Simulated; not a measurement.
# The (110) face of bcc W (6-atom slab): surface electronic structure, part 2 of 3

How far below the vacuum do the levels of the (110) face of bcc W (6-atom slab) lie, and where along the normal do they sit? Spin–orbit coupling is left out of the bands unless a step names it.

From the literature, measured:
- Work function, clean W(110), literature thermionic value: 5.25 eV (thermionic emission (literature); single crystal used for calibration; Literature thermionic value used here to calibrate the spectrometer). Quoted in “Viable thermionic emission from graphene-covered metals”, 2012, arxiv:1204.5260.
- Relaxation, clean W(110), change of first interlayer spacing d12: -3.1 % (earlier experiment quoted in table; clean W(110) surface; quoted from earlier experiment; caption says percentage is of the bulk lattice constant, not explicitly of the interlayer spacing). Quoted in “Strain relaxation in small adsorbate islands: O on W(110)”, 2008, arxiv:0804.3953.
- Work function, clean W(110): 5.22 eV (Literature experimental value quoted in the paper's theory part, without source or temperature). Quoted in “Observation of hydrogen-induced Dzyaloshinskii-Moriya interaction and reversible switching of magnetic chirality”, 2021, arxiv:2103.01166.

DFT, PBEsol, plane-wave PAW, default files, scalar-relativistic.

So far, work function, upper face (eV): step 2 (relaxing the atoms) 4.89.

**3. Layer-resolved bands, DOS and potential**

This is the main run. States are solved along the surface zone's path and weighed by where they lie along the normal, since photoemission sees the top layers.

input.yaml

```yaml
crystal:
  lattice:
    - [2.7407019351, 0.0, 0.0]
    - [-3.6542692468, 2.5839585647, 0.0]
    - [0.0, 0.0, 27.1888687968]
  atoms:
    - { symbol: W, position: [1.0, 1.0, 0.7019046823] }
    - { symbol: W, position: [1.0, 0.5, 0.6232014605] }
    - { symbol: W, position: [1.0, 1.0, 0.541152388] }
    - { symbol: W, position: [1.0, 0.5, 0.458847612] }
    - { symbol: W, position: [1.0, 1.0, 0.3767985395] }
    - { symbol: W, position: [1.0, 0.5, 0.2980953177] }
kpoints:
  mp_grid: { grid: [24, 24, 1] }
scf:
  occupations: { method: fermi_dirac, width: 0.05 }
  n_extra_bands: 8
hamiltonian:
  xc: pbesol
  pseudopotentials: { kind: paw }
output:
  forces: true
  write_potential: true
  volumetric_format: []
  dos:
    projected: true
    de: 0.05
    e_range: [-30, 12]
    method: { smearing: { sigma: 0.15, scheme: gaussian } }
  eigenstates:
    kpoints:
      - [0.5, 0.0, 0.0]
      - [0.45833333, 0.0, 0.0]
      - [0.41666667, 0.0, 0.0]
      - [0.375, 0.0, 0.0]
      - [0.33333333, 0.0, 0.0]
      - [0.29166667, 0.0, 0.0]
      # [... 32 more points ...]
      - [0.05, 0.05, 0.0]
      - [0.025, 0.025, 0.0]
    e_range: [-8.0, 4.0]
    unfold:
      supercell_matrix: [[1, 0, 0], [0, 1, 0], [0, 0, 1]]
      layers:
        axis: 3
        edges: [0.150976, 0.417823, 0.417923, 0.582077, 0.582177, 0.849023]
```

Launch:

```
$ dft run input.yaml --threads 4 --pin off --max-ram 8192MiB --backend cpu --events-out ev --progress --plain --runs-dir out
```

Numbers of over 12 decimals in the logs are rounded to 6 here.

The program printed:

```text
[...]
Crystal: 6 atoms, lattice volume = 192.548 Å³
Basis set: ecut = 420 eV, 3821 PW (Γ), exchange–correlation on 40×60×384 points (8 copies of the dense FFT grid, shifted against one another)
Bands: 50, of which v1, the nominal top of the filled ones, is band 42 counted from 1 (41 counted from 0)
Symmetry: 8 space group operations
[...]
k-points: 157 of 576
[...]
SCF iter   1: F=—  HF=-61536.293527 eV  |F-HF|=—  |Δ(HF+E_count)|=         —  Δρ=6.70e-3  dr2=7.45e-1  ethr=1.77e-3  ⟨swp⟩=9.0  Hψ=36961  notcnv=0  defer=10
[...]
SCF iter   7: F=-61536.258545 eV  HF=-61536.258545 eV  |F-HF|=2.76e-8  |Δ(HF+E_count)|=   7.06e-7  Δρ=5.85e-6  dr2=9.63e-8  ethr=1.19e-10  ⟨swp⟩=20.0  Hψ=74587  notcnv=0
SCF 1 converged in 7 iterations: F = -61536.258545 eV  dr2 = 9.63e-8
[...]
NSCF: frozen V_eff on 40 k-points
[...]
SCF converged after 7 iterations
Free energy (F): -61536.258545 eV
[...]
Internal energy: -61536.229965 eV  (E = F + TS)
E sigma→0 (E₀):  -61536.244255 eV
Entropy (-TS):   -0.028580 eV (-4.763 meV/atom)
Fermi energy:    8.689366 eV
[...]
--- Forces (eV/Å), atoms counted from 1 ---
  atom   1  W     -0.00000000     0.00000000    -0.01672242
  atom   2  W      0.00000000    -0.00000000     0.01870399
  atom   3  W      0.00000000    -0.00000000    -0.13899365
  atom   4  W     -0.00000000     0.00000000     0.13899365
  atom   5  W     -0.00000000     0.00000000    -0.01870399
  atom   6  W      0.00000000    -0.00000000     0.01672242
  max |Σ_I F_I| component: 3.47e-18 eV/Å
--- Band table (eV; the first three rows and the last of 157) ---
  k-point 0: bands = [... 38 lower, 7.4902, 7.4968, 7.5504, 7.5712, 8.2222, 8.8392, 9.4600, 9.5657, ... 4 higher]
  k-point 1: bands = [... 38 lower, 7.3810, 7.4813, 7.5274, 7.6912, 8.3115, 8.7354, 9.3172, 9.6405, ... 4 higher]
  k-point 2: bands = [... 38 lower, 7.2549, 7.3169, 7.6793, 7.8790, 8.4783, 8.5201, 8.9786, 9.8251, ... 4 higher]
  k-point 156: bands = [... 38 lower, 8.9865, 9.2396, 9.3432, 9.7890, 9.9810, 10.4506, 10.5846, 11.2126, ... 4 higher]
```

Wall time 28 s (4 threads of Intel Xeon at 2.80GHz (Skylake/Cascade Lake), shared host); peak memory 1.3 GiB.

Numbers from this step:

* free energy: -61536.2585 eV
* energy at zero smearing: -61536.2443 eV
* smearing term TS: 0.02858 eV
* Fermi energy: 8.689 eV
* zero of energy: Fermi level
* share of occupied states in no projected shell: 0.0219 of the occupied states in the window
* DOS at the Fermi level: 3.512 states/eV/cell
* work function, upper face: 4.885 eV
* work function, lower face: 4.885 eV

A(k,E), total over k along the path and E. Zero: Fermi level.

Values in eV⁻¹, 12 rows by 16 columns, each cell a mean:
```
1.3 2.1 1.8 2.2 2.4 0.7 0.6 0.7 2.5 2.5 2.4 2.0 2.3 2.3 1.2 0.7
0.8 2.3 1.6 2.5 2.7 1.0 2.5 1.6 2.4 3.1 2.7 1.1 2.4 2.7 1.0 2.3
2.1 1.9 3.5 4.9 5.1 2.9 1.0 1.7 2.4 1.4 2.6 2.8 3.8 6.3 3.0 1.6
0.8 3.1 3.7 4.4 5.1 4.9 2.4 3.1 2.4 1.9 3.5 5.2 4.6 4.5 5.8 2.6
2.5 3.3 4.3 2.9 2.4 4.3 2.3 4.4 3.4 1.9 2.9 4.2 3.6 1.9 4.2 2.9
2.1 4.5 6.3 2.8 2.6 3.7 5.5 4.9 3.8 4.0 5.1 4.0 3.1 2.5 3.3 5.1
2.7 5.0 2.2 0.8 0.4 0.6 0.9 1.4 2.1 2.2 3.0 2.6 0.8 0.5 0.5 0.8
3.4 4.3 1.6 0.7 0.3 2.3 2.6 2.2 4.7 5.6 4.3 1.9 1.1 0.1 1.8 2.6
4.5 0.7 1.6 1.2 1.3 1.8 2.2 3.1 2.2 2.5 1.8 2.0 1.6 0.5 2.1 2.0
2.1 0.1 1.1 2.2 2.3 1.9 3.2 2.1 1.3 1.0 0.2 1.3 1.7 2.7 1.3 3.3
0.2 0.1 0.7 1.1 1.2 1.4 0.4 0.2 0.2 0.2 0.1 0.7 1.1 1.2 1.5 0.5
0.1 0.0 0.5 1.0 1.1 0.8 0.1 0.1 0.1 0.1 0.0 0.3 1.1 1.1 1.0 0.1
```
Columns: k along the path (Å⁻¹) from 0 to 7.48 (not evenly spaced); rows upwards: E (eV) from -7.7 to 0.353.

A(k,E), top over k along the path and E. Zero: Fermi level.

Values in eV⁻¹, 12 rows by 16 columns, each cell a mean:
```
0.45 0.85 0.61 0.90 0.98 0.28 0.23 0.28 0.90 0.83 0.90 0.71 0.91 0.92 0.50 0.28
0.26 1.00 0.62 0.95 1.08 0.39 0.78 0.59 0.89 1.31 1.13 0.46 0.92 1.06 0.40 0.79
0.64 0.74 1.32 1.72 1.83 1.13 0.32 0.61 0.87 0.46 0.98 1.12 1.40 2.21 1.24 0.48
0.26 1.03 1.38 1.38 1.51 1.60 0.81 1.06 0.78 0.53 1.09 1.72 1.51 1.30 1.84 0.89
0.87 1.01 1.33 0.82 0.68 1.41 0.88 1.57 1.12 0.68 0.90 1.35 1.02 0.55 1.28 1.08
0.64 1.49 1.92 0.93 0.88 1.08 1.72 1.47 1.33 1.40 1.65 1.16 1.00 0.86 0.99 1.56
0.91 1.69 0.78 0.22 0.13 0.19 0.25 0.47 0.74 0.76 1.05 0.93 0.26 0.14 0.16 0.24
1.27 1.21 0.53 0.26 0.09 0.88 0.94 0.79 1.45 1.79 1.36 0.70 0.39 0.05 0.67 0.94
1.40 0.18 0.47 0.44 0.48 0.60 0.84 1.07 0.73 0.75 0.46 0.61 0.55 0.22 0.71 0.76
0.58 0.04 0.33 0.75 0.81 0.59 0.89 0.54 0.34 0.26 0.05 0.40 0.57 1.02 0.41 0.93
0.06 0.02 0.23 0.30 0.33 0.43 0.11 0.06 0.05 0.05 0.02 0.20 0.35 0.32 0.47 0.14
0.02 0.01 0.15 0.33 0.36 0.23 0.03 0.02 0.02 0.02 0.01 0.08 0.36 0.36 0.33 0.03
```
Columns: k along the path (Å⁻¹) from 0 to 7.48 (not evenly spaced); rows upwards: E (eV) from -7.7 to 0.353.

A(k,E), middle over k along the path and E. Zero: Fermi level.

Ten even steps from '0' (0.01 eV⁻¹) to '9' (2.88 eV⁻¹), each cell a mean:
```
201221011000010153223021011000
001012212100000012311112112000
000101112001410221211001111013
210111232103130121210002331012
230133484122011312122112871140
122222567342323311215335675323
002323668862123333346844678732
023444623841014321252667227620
334556333543136522133474334532
124897211485458644565462112764
344584333338884322457544333268
144423110001211122223311100012
238311000010011311231210000010
237611000122232675642120000222
154222000111211368984121000111
560212000321113222226211002211
730011201112336311100412002013
410020213136661122000112221256
000001142122210010000111431122
000000110020000000000010101210
000001101000000000000011110100
000000020200000000000020210200
```
Columns: k along the path (Å⁻¹) from 0 to 7.48 (not evenly spaced); rows upwards: E (eV) from -7.7 to 0.353.

Peaks of A(k,E) at the labelled points: for each region the eleven nearest the zero at most, each over 6 % of that point's highest, and the highest may be left out; weight and spread sum the levels within three half widths or 0.3 eV, so near peaks share levels. Peaks of the spectral function, the first 40 of 103 rows:

| point | weight on | E (eV) | A (1/eV) | weight near the peak | rms spread of levels (eV) |
| --- | --- | --- | --- | --- | --- |
| (½,0) | total | -2.72 | 6.294 | 2 | 0.019 |
| (½,0) | total | -1.34 | 3.576 | 1 | 0 |
| (½,0) | total | -1.02 | 3.58 | 1 | 0 |
| (½,0) | total | 0.3 | 4.024 | 2 | 0.127 |
| (½,0) | top | -3.46 | 0.873 | 0.241 | 0 |
| (½,0) | top | -2.72 | 2.364 | 0.754 | 0.019 |
| (½,0) | top | -1.34 | 1.103 | 0.307 | 0 |
| (½,0) | top | -1.02 | 1.122 | 0.313 | 0 |
| (½,0) | top | 0.3 | 1.059 | 0.552 | 0.126 |
| (½,0) | middle | -4.66 | 1.397 | 0.4 | 0.01 |
| (½,0) | middle | -4.1 | 1.261 | 0.358 | 0 |
| (½,0) | middle | -3.46 | 1.727 | 0.517 | 0 |
| (½,0) | middle | -2.7 | 1.57 | 0.49 | 0.017 |
| (½,0) | middle | -1.34 | 1.37 | 0.386 | 0 |
| (½,0) | middle | -1.02 | 1.336 | 0.373 | 0 |
| (½,0) | middle | 0.3 | 1.902 | 0.896 | 0.126 |
| Γ | total | -3.34 | 3.78 | 2 | 0.133 |
| Γ | total | -2.76 | 3.55 | 1 | 0 |
| Γ | total | -2.1 | 4.071 | 2 | 0.146 |
| Γ | total | -1.8 | 5.007 | 3 | 0.117 |
| Γ | total | -1.56 | 7.868 | 4 | 0.178 |
| Γ | total | -1.18 | 13.1 | 5 | 0.066 |
| Γ | total | -0.46 | 3.71 | 1 | 0 |
| Γ | total | 0.14 | 3.559 | 1 | 0 |
| Γ | top | -3.34 | 1.539 | 0.681 | 0.127 |
| Γ | top | -2.76 | 1.028 | 0.284 | 0 |
| Γ | top | -2.1 | 1.065 | 0.548 | 0.146 |
| Γ | top | -1.8 | 1.517 | 0.947 | 0.121 |
| Γ | top | -1.54 | 2.602 | 1.266 | 0.176 |
| Γ | top | -1.18 | 4.687 | 1.745 | 0.062 |
| Γ | top | -0.46 | 1.575 | 0.437 | 0 |
| Γ | top | 0.14 | 1.527 | 0.439 | 0 |
| Γ | middle | -3.34 | 0.701 | 0.637 | 0.106 |
| Γ | middle | -2.76 | 1.494 | 0.431 | 0 |
| Γ | middle | -2.1 | 1.94 | 0.902 | 0.145 |
| Γ | middle | -1.8 | 1.969 | 1.105 | 0.108 |
| Γ | middle | -1.58 | 2.835 | 1.466 | 0.18 |
| Γ | middle | -1.14 | 3.883 | 1.506 | 0.074 |
| Γ | middle | -0.48 | 0.559 | 0.125 | 0 |
| Γ | middle | 0.16 | 0.498 | 0.121 | 0 |

The DOS has structure finer than the step of the table below, so its rows give means over 0.5 eV, whole bins alone (the curve runs from -11.3 to 0.125 eV). Peaks (eV: height): total -4.67: 6.43, -3.08: 9.41, -2.08: 8.38; W 5d -4.58: 5.38, -3.08: 8.95, -2.08: 7.36; W 6s -6.08: 1.41, -1.98: 0.741; W 6p* -4.58: 0.129, -2.88: 0.230, -1.88: 0.369, -0.78: 0.332.

* holds the states left over by the projection beside any projected weight of its own. Table of DOS by E, zero at the Fermi level; means over each step; values in states/eV/cell:

| E (eV) | total | W 5d | W 6s | W 6p* |
| --- | --- | --- | --- | --- |
| -10.5 | 0 | 0 | 0 | 0 |
| -10.0 | 1.6e-4 | 0 | 1.5e-4 | 1.0e-6 |
| -9.5 | 0.0783 | 1.8e-4 | 0.0774 | 6.9e-4 |
| -9.0 | 0.204 | 0.00154 | 0.200 | 0.00305 |
| -8.5 | 0.374 | 0.00827 | 0.358 | 0.00830 |
| -8.0 | 0.450 | 0.0198 | 0.417 | 0.0127 |
| -7.5 | 0.623 | 0.0552 | 0.548 | 0.0197 |
| -7.0 | 0.835 | 0.123 | 0.684 | 0.0279 |
| -6.5 | 1.42 | 0.479 | 0.902 | 0.0399 |
| -6.0 | 3.28 | 1.96 | 1.27 | 0.0604 |
| -5.5 | 4.30 | 3.08 | 1.15 | 0.0771 |
| -5.0 | 5.27 | 4.22 | 0.953 | 0.101 |
| -4.5 | 5.68 | 4.80 | 0.770 | 0.115 |
| -4.0 | 3.20 | 2.91 | 0.220 | 0.0765 |
| -3.5 | 6.69 | 6.46 | 0.0973 | 0.132 |
| -3.0 | 8.90 | 8.45 | 0.232 | 0.214 |
| -2.5 | 6.45 | 5.91 | 0.333 | 0.203 |
| -2.0 | 7.94 | 6.93 | 0.665 | 0.341 |
| -1.5 | 6.78 | 5.83 | 0.644 | 0.313 |
| -1.0 | 4.38 | 3.58 | 0.486 | 0.305 |
| -0.5 | 3.48 | 2.86 | 0.350 | 0.270 |

This run's widths, added to any smearing of the DOS itself: Gaussian 0.6 eV, Lorentzian 0.1 eV plus 0.08 an eV of depth. Intensity against binding energy, zero at the Fermi level; values in % of the maximum within 13 eV:

| binding energy (eV) | 21.2 eV | 40.8 eV | 1486.7 eV | 5950 eV |
| --- | --- | --- | --- | --- |
| -1 | 1.91 | 1.98 | 1.92 | 1.99 |
| 0 | 23.2 | 25.2 | 23.1 | 23.9 |
| 1 | 58.4 | 63.3 | 58.3 | 60.1 |
| 2 | 91.7 | 94.0 | 92.1 | 94.0 |
| 3 | 99.8 | 99.8 | 99.8 | 99.8 |
| 4 | 56.7 | 56.3 | 57.4 | 58.6 |
| 5 | 52.5 | 51.3 | 54.9 | 58.9 |
| 6 | 25.4 | 24.2 | 28.4 | 33.4 |
| 7 | 6.15 | 5.89 | 8.07 | 11.5 |
| 8 | 2.19 | 2.13 | 3.38 | 5.55 |
| 9 | 1.11 | 1.09 | 1.73 | 2.85 |
| 10 | 0.690 | 0.678 | 0.873 | 1.20 |
| 11 | 0.485 | 0.478 | 0.557 | 0.686 |

Maxima picked by a test of local sharpness, so broad peaks and shoulders can be missing; peaks within 0.45 eV of a curve's cut are left out. Valence peaks, by row:

| photon energy (eV) | binding energy (eV) | height (% of the maximum within 13 eV) | main shell | its share (%) |
| --- | --- | --- | --- | --- |
| 21.2 | 4.6 | 57.84 | W 5d | 99.7 |
| 21.2 | 3 | 100 | W 5d | 99.73 |
| 21.2 | 2 | 91.77 | W 5d | 99.53 |
| 40.8 | 4.55 | 57.4 | W 5d | 99.81 |
| 40.8 | 3 | 100 | W 5d | 99.88 |
| 40.8 | 1.95 | 94.23 | W 5d | 99.79 |
| 1487 | 4.6 | 59.62 | W 5d | 96.19 |
| 1487 | 3 | 100 | W 5d | 99.01 |
| 1487 | 2.05 | 92.22 | W 5d | 97.87 |
| 5950 | 4.65 | 62.77 | W 5d | 89.69 |
| 5950 | 3 | 100 | W 5d | 97.32 |
| 5950 | 2 | 94.05 | W 5d | 94.14 |

The planar mean, electrostatic potential oscillates, so the rows of the table below give means over windows of 2.19 Å about each position, cut where the curve ends. Its maxima inside the range that stand out by 2 % of the span (Å: eV): 9.2: -3.65, 11.3: -2.86, 13.6: -2.65, 15.9: -2.86, 18.0: -3.65. Its minima: 8.1: -21.8, 10.2: -22.2, 12.5: -22.2, 14.7: -22.2, 17.0: -22.2, 19.1: -21.8.

From the Fermi level. Table of planar mean, electrostatic potential by z; means over each step:

| z (Å) | planar mean, electrostatic potential (eV) |
| --- | --- |
| 1.09 | 4.89 |
| 3.29 | 4.88 |
| 5.48 | 4.55 |
| 7.67 | -10.9 |
| 9.86 | -13.1 |
| 12.05 | -12.7 |
| 14.24 | -12.6 |
| 16.43 | -12.7 |
| 18.62 | -12.9 |
| 20.81 | 1.88 |
| 23.00 | 4.87 |
| 25.19 | 4.88 |

Shapes are the site's partial DOS without matrix elements, which overweights lines from ligand s bands. Intensity, W L-beta5 against emission energy less the core level's binding energy, zero at the Fermi level; read off at these points:

| emission energy less the core level's binding energy (eV) | intensity, W L-beta5 (% of the unpolarised maximum) |
| --- | --- |
| -11.00 | 13.5 |
| -10.50 | 15.3 |
| -10.00 | 17.5 |
| -9.50 | 20.2 |
| -9.00 | 23.4 |
| -8.50 | 27.3 |
| -8.00 | 32.1 |
| -7.50 | 37.8 |
| -7.00 | 44.6 |
| -6.50 | 52.3 |
| -6.00 | 60.7 |
| -5.50 | 69.4 |
| -5.00 | 77.9 |
| -4.50 | 85.7 |
| -4.00 | 92.3 |
| -3.50 | 97.2 |
| -3.00 | 99.7 |
| -2.78 | 100.0 |
| -2.50 | 99.5 |
| -2.00 | 96.2 |
| -1.50 | 90.2 |
| -1.00 | 82.0 |
| -0.50 | 72.5 |
| 0.00 | 62.6 |
| 0.50 | 53.1 |
| 1.00 | 44.7 |

Window up to 0.1 eV. Shell moments, by row:

| element | shell | occupied states an atom | centre of occupied part (eV) | rms width of occupied part (eV) | centre up to the window's top (eV) | rms width up to the window's top (eV) |
| --- | --- | --- | --- | --- | --- | --- |
| W | 6s | 0.877 | -4.898 | 2.368 | -4.829 | 2.424 |
| W | 6p* | 0.2052 | -2.489 | 1.847 | -2.348 | 1.891 |
| W | 5d | 4.919 | -3.016 | 1.557 | -2.936 | 1.615 |

Shapes are the site's partial DOS without matrix elements, which overweights lines from ligand s bands. Emission peaks, by row:

| line | energy (eV) | height (%) |
| --- | --- | --- |
| W L-beta5 | -2.8 | 100 |

The spectra weight each projected shell by its atomic cross section (Dirac–Hartree–Slater) and angular factor, for linear light with the analyser at 0° from the polarisation. Broadening, on top of any smearing of the DOS itself: a Gaussian of 0.6 eV and a Lorentzian of 0.1 eV plus 0.08 times the binding energy (full widths), Fermi edge at 20 K. Each atom is damped by exp[−depth/(λ cos θ)], θ = 0° from the normal, λ from the universal curve. Curves are cut 10 eV under the photon energy, above any shell that the free atom's threshold puts out of reach, or at the lower edge of the window: 11.2 eV at 21.2 eV, 11.3 eV at 40.8 eV, 11.3 eV at 1486.7 eV and 11.3 eV at 5950 eV. A star in tables and legends marks shells that hold the states left over by the projection (2.2 % of the filled ones), a stand-in for orbitals that the files don't project on. Dipole terms alone, which is rough above 3 keV; no background, satellites or final-state effects.

Share of each shell in the spectrum's area (%), by photon energy:

| shell | 21.2 eV | 40.8 eV | 1486.7 eV | 5950 eV |
| --- | --- | --- | --- | --- |
| W 6s | 0.1 | 0.1 | 3.6 | 9.5 |
| W 5d | 99.5 | 99.8 | 96.1 | 89.8 |

Cross sections used, in Mb an electron:

| shell | 21.2 eV | 40.8 eV | 1486.7 eV | 5950 eV |
| --- | --- | --- | --- | --- |
| W 6s | 0.033 | 0.013 | 2.4e-4 | 2.2e-5 |
| W 5d | 5.5 | 1.7 | 0.0015 | 4.8e-5 |

Regions along c: top from 15.8 to 23.1 Å, middle from 11.4 to 15.8 Å.

States with weight above 0.08 nearest the zero at (½,0) of the zone, within the window kept, -7.6 to 0.4 eV (levels that the program groups as degenerate share a row):

| E (eV) | weight, total | weight, top | weight, middle |
| --- | --- | --- | --- |
| -5.17 | 1.00 | 0.42 | 0.16 |
| -4.67 | 1.00 | 0.40 | 0.21 |
| -4.65 | 1.00 | 0.40 | 0.19 |
| -4.10 | 1.00 | 0.32 | 0.36 |
| -3.46 | 1.00 | 0.24 | 0.52 |
| -2.74 | 1.00 | 0.43 | 0.14 |
| -2.70 | 1.00 | 0.32 | 0.35 |
| -1.33 | 1.00 | 0.31 | 0.39 |
| -1.02 | 1.00 | 0.31 | 0.37 |
| 0.30 | 1.00 | 0.25 | 0.50 |

States with weight above 0.08 nearest the zero at Γ of the zone, within the window kept, -7.6 to 0.4 eV (levels that the program groups as degenerate share a row):

| E (eV) | weight, total | weight, top | weight, middle |
| --- | --- | --- | --- |
| -1.81 | 1.00 | 0.30 | 0.39 |
| -1.59 | 1.00 | 0.17 | 0.65 |
| -1.54 | 1.00 | 0.47 | 0.06 |
| -1.31 | 1.00 | 0.32 | 0.36 |
| -1.20 | 1.00 | 0.47 | 0.07 |
| -1.19 | 1.00 | 0.40 | 0.20 |
| -1.14 | 1.00 | 0.25 | 0.51 |
| -1.12 | 1.00 | 0.32 | 0.37 |
| -0.47 | 1.00 | 0.44 | 0.12 |
| 0.15 | 1.00 | 0.44 | 0.12 |

States with weight above 0.08 nearest the zero at (0,½) of the zone, within the window kept, -7.6 to 0.4 eV (levels that the program groups as degenerate share a row):

| E (eV) | weight, total | weight, top | weight, middle |
| --- | --- | --- | --- |
| -6.18 | 2.00 | 0.47 | 1.05 |
| -5.62 | 2.00 | 0.78 | 0.45 |
| -4.75 | 2.00 | 0.72 | 0.56 |
| -3.57 | 2.00 | 0.37 | 1.25 |
| -3.25 | 2.00 | 0.81 | 0.39 |
| -2.97 | 2.00 | 0.77 | 0.45 |
| -1.75 | 2.00 | 0.66 | 0.67 |
| -0.59 | 2.00 | 0.62 | 0.76 |

States with weight above 0.08 nearest the zero at (½,½) of the zone, within the window kept, -7.6 to 0.4 eV (levels that the program groups as degenerate share a row):

| E (eV) | weight, total | weight, top | weight, middle |
| --- | --- | --- | --- |
| -6.18 | 2.00 | 0.47 | 1.05 |
| -5.62 | 2.00 | 0.78 | 0.45 |
| -4.75 | 2.00 | 0.72 | 0.56 |
| -3.57 | 2.00 | 0.37 | 1.25 |
| -3.25 | 2.00 | 0.81 | 0.39 |
| -2.97 | 2.00 | 0.77 | 0.45 |
| -1.75 | 2.00 | 0.66 | 0.67 |
| -0.59 | 2.00 | 0.62 | 0.76 |

The largest force component on a free atom is 0.019 eV/Å, so the atoms are at rest for these settings too. At the Fermi level the DOS is 3.51 states/eV a cell, and on the broadened curves W 5d holds 83 % of the total there.

(Part 2 of 3 ends here.)

[Logs are printed without paths, hosts, clocks, repeated set-up lines and the standing remarks that a program may print on its own settings, such as how far it seeks lower states.]

[Hosts, paths, dates, database ids (printed as entryN), source tags and the programs' standing remarks are cut or masked in the printed files.]

[Maps of the electrostatic potential energy from the program leave out the sawtooth potential of an applied field or a dipole correction, so their vacuum need not be flat; work functions include it.]
